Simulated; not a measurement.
# The AlN/GaN superlattice along [001]: levels across the interface, part 2 of 3

Wanted: how the levels line up in the AlN/GaN superlattice along [001].

DFT, LDA, plane-wave PAW, default files, scalar-relativistic.

So far: The structure; Relaxing the atoms; Layer-resolved bands, DOS and potential.

### 3. Layer-resolved bands, DOS and potential (continued)

Maxima picked by a test of local sharpness, so broad peaks and shoulders can be missing; peaks within 0.45 eV of a curve's cut are left out. Valence peaks, by row:

| photon energy (eV) | binding energy (eV) | height (% of the maximum within 13 eV) | main shell | its share (%) |
| --- | --- | --- | --- | --- |
| 21.2 | 5.752 | 37.3 | N 2p | 97.92 |
| 21.2 | 5.052 | 44.19 | N 2p | 97.79 |
| 21.2 | 1.452 | 100 | N 2p | 98.88 |
| 40.8 | 14.7 | 24.09 | N 2s | 48.52 |
| 40.8 | 13.15 | 98.82 | Ga 3d | 84.28 |
| 40.8 | 5.752 | 39.27 | N 2p | 92.48 |
| 40.8 | 5.052 | 46.72 | N 2p | 91.97 |
| 40.8 | 1.452 | 100 | N 2p | 98.29 |
| 1487 | 14.7 | 21.28 | Ga 3d | 72.81 |
| 1487 | 13.15 | 122.2 | Ga 3d | 96.42 |
| 2150 | 14.7 | 23.26 | Ga 3d | 65.47 |
| 2150 | 13.15 | 121.7 | Ga 3d | 95.13 |
| 2150 | 5.802 | 6.033 | Ga 4s | 65.06 |
| 5950 | 14.8 | 36.13 | N 2s | 40.07 |
| 5950 | 13.15 | 118.7 | Ga 3d | 87.21 |
| 5950 | 5.852 | 25.94 | Ga 4s | 84.09 |
| 5950 | 3.602 | 8.526 | Ga 4s | 44.28 |
| 5950 | 2.902 | 8.492 | Ga 4s | 41.77 |

The planar mean, electrostatic potential oscillates, so the rows of the table below give means over windows of 0.5 Å about each position, cut where the curve ends. Its maxima inside the range that stand out by 2 % of the span (Å: eV): 2.01: -2.28, 4.17: -2.28, 6.18: -2.28, 7.90: -3.63, 8.76: -3.62, 10.20: -3.61, 11.06: -3.63, 12.36: -3.63, 13.22: -3.61, 14.65: -3.61, 15.52: -3.63. Its minima: 1.01: -6.01, 3.16: -5.95, 5.17: -6.01, 7.18: -5.72, 8.33: -4.08, 9.48: -5.32, 10.63: -4.07, 11.78: -5.27, 12.79: -4.07, 13.94: -5.32, 15.09: -4.08, 16.24: -5.72.

From the valence-band maximum. The planar mean, electrostatic potential by z; means over each step:

| z (Å) | planar mean, electrostatic potential (eV) |
| --- | --- |
| 0.0 | -2.43 |
| 0.5 | -4.02 |
| 1.0 | -5.76 |
| 1.5 | -3.98 |
| 2.0 | -2.38 |
| 2.5 | -3.51 |
| 3.0 | -5.69 |
| 3.5 | -4.49 |
| 4.0 | -2.46 |
| 4.5 | -3.08 |
| 5.0 | -5.50 |
| 5.5 | -4.99 |
| 6.0 | -2.62 |
| 6.5 | -2.76 |
| 7.0 | -5.10 |
| 7.5 | -4.94 |
| 8.0 | -3.81 |
| 8.5 | -3.95 |
| 9.0 | -4.08 |
| 9.5 | -5.08 |
| 10.0 | -4.06 |
| 10.5 | -3.94 |
| 11.0 | -3.81 |
| 11.5 | -4.84 |
| 12.0 | -4.64 |
| 12.5 | -3.81 |
| 13.0 | -3.89 |
| 13.5 | -4.26 |
| 14.0 | -5.05 |
| 14.5 | -3.93 |
| 15.0 | -3.98 |
| 15.5 | -3.85 |
| 16.0 | -5.16 |
| 16.5 | -4.75 |
| 17.0 | -2.71 |

The intensity has structure finer than the step of the table below, so its rows give means over 1 eV, whole bins alone (the curve runs from -17.4 to 1.47 eV). Peaks (eV: height): Al K-beta -13.0: 98.1, -5.1: 69.4, -2.1: 100.0; Al K-beta, E along x -13.0: 102, -5.1: 64.2, -2.1: 101; Al K-beta, E along y -13.0: 102, -5.1: 64.2, -2.1: 101; Al K-beta, E along z -13.0: 89.3, -5.1: 79.7, -2.1: 97.1; Al L2,3 -13.3: 31.1, -5.0: 99.7.

Shapes are the site's partial DOS without matrix elements, which overweights lines from ligand s bands. Intensity against emission energy less the core level's binding energy, zero at the valence-band maximum; means over each step; 7 of 14 lines; values in % of the unpolarised maximum:

| emission energy less the core level's binding energy (eV) | Al K-beta | Al K-beta, E along x | Al K-beta, E along y | Al K-beta, E along z | Al L2,3 | N K | N K, E along x |
| --- | --- | --- | --- | --- | --- | --- | --- |
| -16 | 9.35 | 9.44 | 9.44 | 9.16 | 3.98 | 0.172 | 0.170 |
| -15 | 33.7 | 35.1 | 35.1 | 30.8 | 21.8 | 0.419 | 0.395 |
| -14 | 67.5 | 69.6 | 69.6 | 63.2 | 26.7 | 1.51 | 1.48 |
| -13 | 90.1 | 93.7 | 93.7 | 82.9 | 23.9 | 3.64 | 3.79 |
| -12 | 41.3 | 42.3 | 42.3 | 39.3 | 7.00 | 1.31 | 1.28 |
| -11 | 12.8 | 13.4 | 13.4 | 11.5 | 2.22 | 0.625 | 0.594 |
| -10 | 5.09 | 5.25 | 5.25 | 4.76 | 0.686 | 0.405 | 0.408 |
| -9 | 3.73 | 3.82 | 3.82 | 3.56 | 0.548 | 0.545 | 0.553 |
| -8 | 4.36 | 4.46 | 4.46 | 4.16 | 0.711 | 1.02 | 1.04 |
| -7 | 11.4 | 12.1 | 12.1 | 10.1 | 3.34 | 5.81 | 5.90 |
| -6 | 41.1 | 41.4 | 41.4 | 40.3 | 26.0 | 28.8 | 29.3 |
| -5 | 63.1 | 58.9 | 58.9 | 71.3 | 77.0 | 38.0 | 39.3 |
| -4 | 57.6 | 56.6 | 56.6 | 59.6 | 26.0 | 34.8 | 35.2 |
| -3 | 76.0 | 77.6 | 77.6 | 72.6 | 26.4 | 56.2 | 57.8 |
| -2 | 94.1 | 96.0 | 96.0 | 90.5 | 17.5 | 89.4 | 90.5 |
| -1 | 48.6 | 49.7 | 49.7 | 46.4 | 5.35 | 85.1 | 81.2 |
| 0 | 9.24 | 9.51 | 9.51 | 8.70 | 0.672 | 18.8 | 17.4 |

Window up to 8.1 eV. Shell moments, by row:

| element | shell | occupied states an atom | centre of occupied part (eV) | rms width of occupied part (eV) | centre up to the window's top (eV) | rms width up to the window's top (eV) |
| --- | --- | --- | --- | --- | --- | --- |
| Al | 3s | 0.5735 | -7.467 | 4.624 | -4.706 | 6.966 |
| Al | 3p | 1.374 | -7.345 | 5.096 | -1.677 | 7.627 |
| N | 2s | 1.383 | -12.36 | 3.268 | -8.525 | 7.934 |
| N | 2p | 4.454 | -2.935 | 2.216 | -1.86 | 3.667 |
| Ga | 4s | 0.8308 | -7.673 | 4.275 | -0.7562 | 7.972 |
| Ga | 4p | 1.476 | -6.958 | 5.222 | -1.449 | 7.622 |
| Ga | 3d | 9.976 | -13.02 | 1.43 | -13 | 1.587 |

Broadened DOS, unweighted empty DOS against E, zero at the valence-band maximum; read off at these points:

| E (eV) | broadened DOS, unweighted empty DOS (states/eV/cell) |
| --- | --- |
| 2.000 | 2.0e-4 |
| 2.250 | 0.00321 |
| 2.500 | 0.0238 |
| 2.750 | 0.103 |
| 3.000 | 0.306 |
| 3.250 | 0.599 |
| 3.500 | 0.843 |
| 3.750 | 1.20 |
| 4.000 | 1.73 |
| 4.250 | 2.09 |
| 4.500 | 2.68 |
| 4.750 | 3.61 |
| 5.000 | 4.56 |
| 5.250 | 5.60 |
| 5.500 | 6.42 |
| 5.673 | 6.53 |
| 5.750 | 6.49 |
| 6.000 | 6.41 |
| 6.250 | 6.15 |
| 6.500 | 5.13 |
| 6.750 | 4.36 |
| 7.000 | 4.08 |
| 7.250 | 3.93 |

The spectra weight each projected shell by its atomic cross section (Dirac–Hartree–Slater) and angular factor, for unpolarised light with the analyser at 60° from the beam. Broadening, on top of any smearing of the DOS itself: a Gaussian of 0.3 eV and a Lorentzian of 0.1 eV plus 0.03 times the binding energy (full widths), Fermi edge at 77 K. Curves are cut 10 eV under the photon energy, above any shell that the free atom's threshold puts out of reach, or at the lower edge of the window: 11.2 eV at 21.2 eV, 17.5 eV at 40.8 eV, 17.5 eV at 1486.7 eV, 17.5 eV at 2150 eV and 17.5 eV at 5950 eV. Dipole terms alone, which is rough above 3 keV; no background, satellites or final-state effects.

How the area divides among the shells (%):

| shell | 21.2 eV | 40.8 eV | 1486.7 eV | 2150 eV | 5950 eV |
| --- | --- | --- | --- | --- | --- |
| Al 3s | 0.2 | 0.5 | 1.2 | 1.7 | 4.1 |
| N 2s | 0.0 | 8.6 | 9.5 | 12.0 | 20.3 |
| N 2p | 98.3 | 68.6 | 1.3 | 1.2 | 0.7 |
| Ga 4s | 0.0 | 0.3 | 2.9 | 4.9 | 19.6 |
| Ga 4p | 1.3 | 0.3 | 1.8 | 2.6 | 5.0 |
| Ga 3d | 0.0 | 20.9 | 83.0 | 77.3 | 50.0 |

Cross sections used, in Mb an electron:

| shell | 21.2 eV | 40.8 eV | 1486.7 eV | 2150 eV | 5950 eV |
| --- | --- | --- | --- | --- | --- |
| Al 3s | 0.15 | 0.15 | 3.5e-4 | 1.4e-4 | 1.0e-5 |
| N 2s | - | 0.52 | 5.8e-4 | 2.1e-4 | 1.0e-5 |
| N 2p | 3.1 | 1.3 | 2.8e-5 | 6.9e-6 | 1.2e-7 |
| Ga 4s | 0.0091 | 0.067 | 5.8e-4 | 2.8e-4 | 3.3e-5 |
| Ga 4p | 0.35 | 0.035 | 2.1e-4 | 8.6e-5 | 5.0e-6 |
| Ga 3d | - | 0.40 | 0.0015 | 4.0e-4 | 7.6e-6 |

Regions along c: AlN middle from 2.1 to 5.2 Å, GaN middle from 10.6 to 13.8 Å.

States with weight above 0.08 nearest the zero at M of the zone, within the window kept, -6.6 to 6.7 eV (levels that the program groups as degenerate share a row):

| E (eV) | weight, total | weight, AlN middle | weight, GaN middle |
| --- | --- | --- | --- |
| -3.06 | 1.00 | 0.04 | 0.22 |
| -3.04 | 2.00 | 0.30 | 0.84 |
| -2.98 | 2.00 | 0.19 | 0.10 |
| -2.98 | 1.00 | 0.36 | 0.38 |
| -2.98 | 1.00 | 0.01 | 0.01 |
| -2.90 | 1.00 | 0.30 | 0.07 |
| -2.33 | 1.00 | 0.38 | 0.11 |
| -2.32 | 2.00 | 0.62 | 0.15 |
| -2.27 | 1.00 | 0.22 | 0.06 |
| 3.09 | 1.00 | 0.21 | 0.07 |

States with weight above 0.08 nearest the zero at Γ of the zone, within the window kept, -6.6 to 6.7 eV (levels that the program groups as degenerate share a row):

| E (eV) | weight, total | weight, AlN middle | weight, GaN middle |
| --- | --- | --- | --- |
| -2.39 | 2.00 | 0.65 | 0.19 |
| -2.36 | 2.00 | 0.24 | 0.44 |
| -1.63 | 2.00 | 0.39 | 0.20 |
| -1.55 | 2.00 | 0.44 | 0.44 |
| -1.44 | 1.00 | 0.38 | 0.15 |
| -1.41 | 1.00 | 0.06 | 0.15 |
| -0.83 | 2.00 | 0.83 | 0.20 |
| -0.57 | 2.00 | 0.07 | 0.23 |
| -0.02 | 1.00 | 0.10 | 0.28 |
| 0.00 | 2.00 | 0.04 | 0.76 |

States with weight above 0.08 nearest the zero at X of the zone, within the window kept, -6.6 to 6.7 eV (levels that the program groups as degenerate share a row):

| E (eV) | weight, total | weight, AlN middle | weight, GaN middle |
| --- | --- | --- | --- |
| -1.34 | 1.00 | 0.26 | 0.00 |
| -1.33 | 1.00 | 0.92 | 0.00 |
| -1.31 | 1.00 | 0.23 | 0.00 |
| -1.25 | 1.00 | 0.06 | 0.00 |
| -0.95 | 1.00 | 0.00 | 0.03 |
| -0.88 | 1.00 | 0.00 | 0.17 |
| -0.85 | 1.00 | 0.00 | 0.95 |
| -0.84 | 1.00 | 0.00 | 0.19 |
| -0.77 | 1.00 | 0.18 | 0.16 |
| -0.76 | 1.00 | 0.20 | 0.19 |

The largest force component on a free atom is 0.001 eV/Å, so the atoms are at rest for these settings too.

### 4. An end member: AlN

System of this step: AlN. It takes space group I-4m2 (No. 119, tetragonal). Conventional cell: a = 3.162 Å, b = 3.162 Å, c = 4.184 Å, α = 90.00°, β = 90.00°, γ = 90.00°. Al has 4 N at 1.90 Å nearest. N has 4 Al at 1.90 Å nearest. Farther neighbours and most contacts between anions are not listed.

The pure end member fixes one end of the scale.

Input file input.yaml:

```yaml
crystal:
  lattice:
    - [3.1623566695, 0.0, 0.0]
    - [0.0, 3.1623566695, 0.0]
    - [0.0, 0.0, 4.1838399121]
  atoms:
    - { symbol: Al, position: [0.0, 0.0, 0.0] }
    - { symbol: "N", position: [0.5, 0.0, 0.25] }
    - { symbol: Al, position: [0.5, 0.5, 0.5] }
    - { symbol: "N", position: [0.0, 0.5, 0.75] }
kpoints:
  mp_grid: { grid: [10, 10, 8] }
scf:
  occupations: { method: fermi_dirac, width: 0.02 }
  n_extra_bands: 8
hamiltonian:
  xc: lda
  pseudopotentials: { kind: paw }
output:
  forces: true
  stress: true
  write_potential: true
  volumetric_format: []
  dos:
    projected: true
    de: 0.05
    e_range: [-30, 12]
    nscf_kmesh: { grid: [14, 14, 12] }
```

On the command line:

```console
dft run input.yaml --threads 3 --pin off --max-ram 8192MiB --backend cpu --events-out ev --progress --plain --runs-dir out
```

Elapsed: 10 s, on 3 threads of Intel Xeon at 2.80GHz (Skylake/Cascade Lake), shared host; peak memory 0.39 GiB; 15 s of CPU time.

This step gave:

```
free energy                                    : -1779.5651 eV
Fermi energy                                   : 8.270 eV
symmetry operations                            : 16
pressure                                       : -4.762 GPa
gap on the k-mesh                              : 2.909 eV
share of occupied states in no projected shell : 0.0068 of the occupied states in the window
```

The DOS has structure finer than the step of the table below, so its rows give means over 1 eV, whole bins alone (the curve runs from -16.4 to 11.2 eV). Peaks (eV: height): total -12.3: 3.95, -4.7: 3.46, -1.0: 3.56, 11.0: 3.18; N 2p -4.7: 2.20, -0.9: 3.14; Al 3p -12.3: 1.04, 6.3: 0.761, 9.3: 0.729, 11.0: 1.10; N 2s -12.3: 2.82; Al 3s -12.8: 0.242, -4.8: 0.524, 9.3: 0.546, 11.0: 0.901.

Table of DOS by E, zero at the valence-band maximum; means over each step; values in states/eV/cell:

| E (eV) | total | N 2p | Al 3p | N 2s | Al 3s |
| --- | --- | --- | --- | --- | --- |
| -15 | 0.117 | 7.5e-4 | 0.0212 | 0.0545 | 0.0406 |
| -14 | 0.699 | 0.00817 | 0.210 | 0.348 | 0.131 |
| -13 | 2.02 | 0.0165 | 0.563 | 1.26 | 0.176 |
| -12 | 1.16 | 0.00328 | 0.299 | 0.827 | 0.0262 |
| -11 | 0 | 0 | 0 | 0 | 0 |
| -10 | 0 | 0 | 0 | 0 | 0 |
| -9 | 0 | 0 | 0 | 0 | 0 |
| -8 | 0 | 0 | 0 | 0 | 0 |
| -7 | 0 | 0 | 0 | 0 | 0 |
| -6 | 0.264 | 0.153 | 0.0634 | 0.00362 | 0.0436 |
| -5 | 2.17 | 1.36 | 0.380 | 0.0784 | 0.333 |
| -4 | 1.29 | 0.852 | 0.187 | 0.0925 | 0.150 |
| -3 | 1.55 | 1.12 | 0.252 | 0.0510 | 0.113 |
| -2 | 2.75 | 2.17 | 0.435 | 0.0351 | 0.0940 |
| -1 | 3.30 | 2.88 | 0.330 | 0.0148 | 0.0373 |
| 0 | 0.674 | 0.630 | 0.0275 | 0.00152 | 0.00219 |
| 1 | 0 | 0 | 0 | 0 | 0 |
| 2 | 0 | 0 | 0 | 0 | 0 |
| 3 | 0.0294 | 0.00115 | 0.0192 | 0.00505 | 4.7e-5 |
| 4 | 0.273 | 0.0261 | 0.157 | 0.0449 | 0.00496 |
| 5 | 0.692 | 0.112 | 0.349 | 0.106 | 0.0272 |
| 6 | 1.42 | 0.298 | 0.680 | 0.208 | 0.0528 |
| 7 | 1.50 | 0.292 | 0.681 | 0.233 | 0.113 |
| 8 | 0.329 | 0.0439 | 0.105 | 0.0309 | 0.0668 |
| 9 | 1.87 | 0.205 | 0.586 | 0.170 | 0.412 |
| 10 | 1.64 | 0.172 | 0.501 | 0.0859 | 0.393 |

From the valence-band maximum. Table of planar mean, electrostatic potential by z:

z (Å), planar mean, electrostatic potential (eV) and a bar from the least value:
```
     0.00      -1.90 ##############################
     0.14      -1.97 #############################
     0.28      -2.17 ############################
     0.42      -2.76 #######################
     0.56      -3.69 ###############
     0.70      -4.59 ########
     0.84      -5.24 ###
     0.98      -5.59 
     1.12      -5.59 
     1.26      -5.24 ###
     1.39      -4.59 ########
     1.53      -3.69 ###############
     1.67      -2.76 #######################
     1.81      -2.17 ############################
     1.95      -1.97 #############################
     2.09      -1.90 ##############################
     2.23      -1.97 #############################
     2.37      -2.17 ############################
     2.51      -2.76 #######################
     2.65      -3.69 ###############
     2.79      -4.59 ########
     2.93      -5.24 ###
     3.07      -5.59 
     3.21      -5.59 
     3.35      -5.24 ###
     3.49      -4.59 ########
     3.63      -3.69 ###############
     3.77      -2.76 #######################
     3.90      -2.17 ############################
     4.04      -1.97 #############################
```

The spectra weight each projected shell by its atomic cross section (Dirac–Hartree–Slater) and angular factor, for linear light with the analyser at 54.7° from the polarisation. Broadening, on top of any smearing of the DOS itself: a Gaussian of 0.15 eV and a Lorentzian of 0.1 eV plus 0 times the binding energy (full widths), Fermi edge at 300 K. Curves are cut 10 eV under the photon energy, above any shell that the free atom's threshold puts out of reach, or at the lower edge of the window: 11.2 eV at 21.2 eV, 16.4 eV at 150 eV, 16.4 eV at 1486.7 eV, 16.4 eV at 5950 eV and 16.4 eV at 9251.7 eV. Dipole terms alone, which is rough above 3 keV; no background, satellites or final-state effects.

How the area divides among the shells (%):

| shell | 21.2 eV | 150 eV | 1486.7 eV | 5950 eV | 9251.7 eV |
| --- | --- | --- | --- | --- | --- |
| Al 3s | 0.4 | 3.6 | 16.9 | 27.3 | 30.2 |
| Al 3p | 0.4 | 5.6 | 4.7 | 2.1 | 1.5 |
| N 2s | 0.0 | 36.3 | 67.7 | 67.9 | 66.6 |
| N 2p | 99.2 | 54.5 | 10.8 | 2.7 | 1.7 |

(Continued in part 3 of 3.)

[Logs are printed without paths, hosts, clocks, repeated set-up lines and the standing remarks that a program may print on its own settings, such as how far it seeks lower states.]

[Hosts, paths, dates, database ids (printed as entryN), source tags and the programs' standing remarks are cut or masked in the printed files.]

[Maps of the electrostatic potential energy from the program leave out the sawtooth potential of an applied field or a dipole correction, so their vacuum need not be flat; work functions include it.]
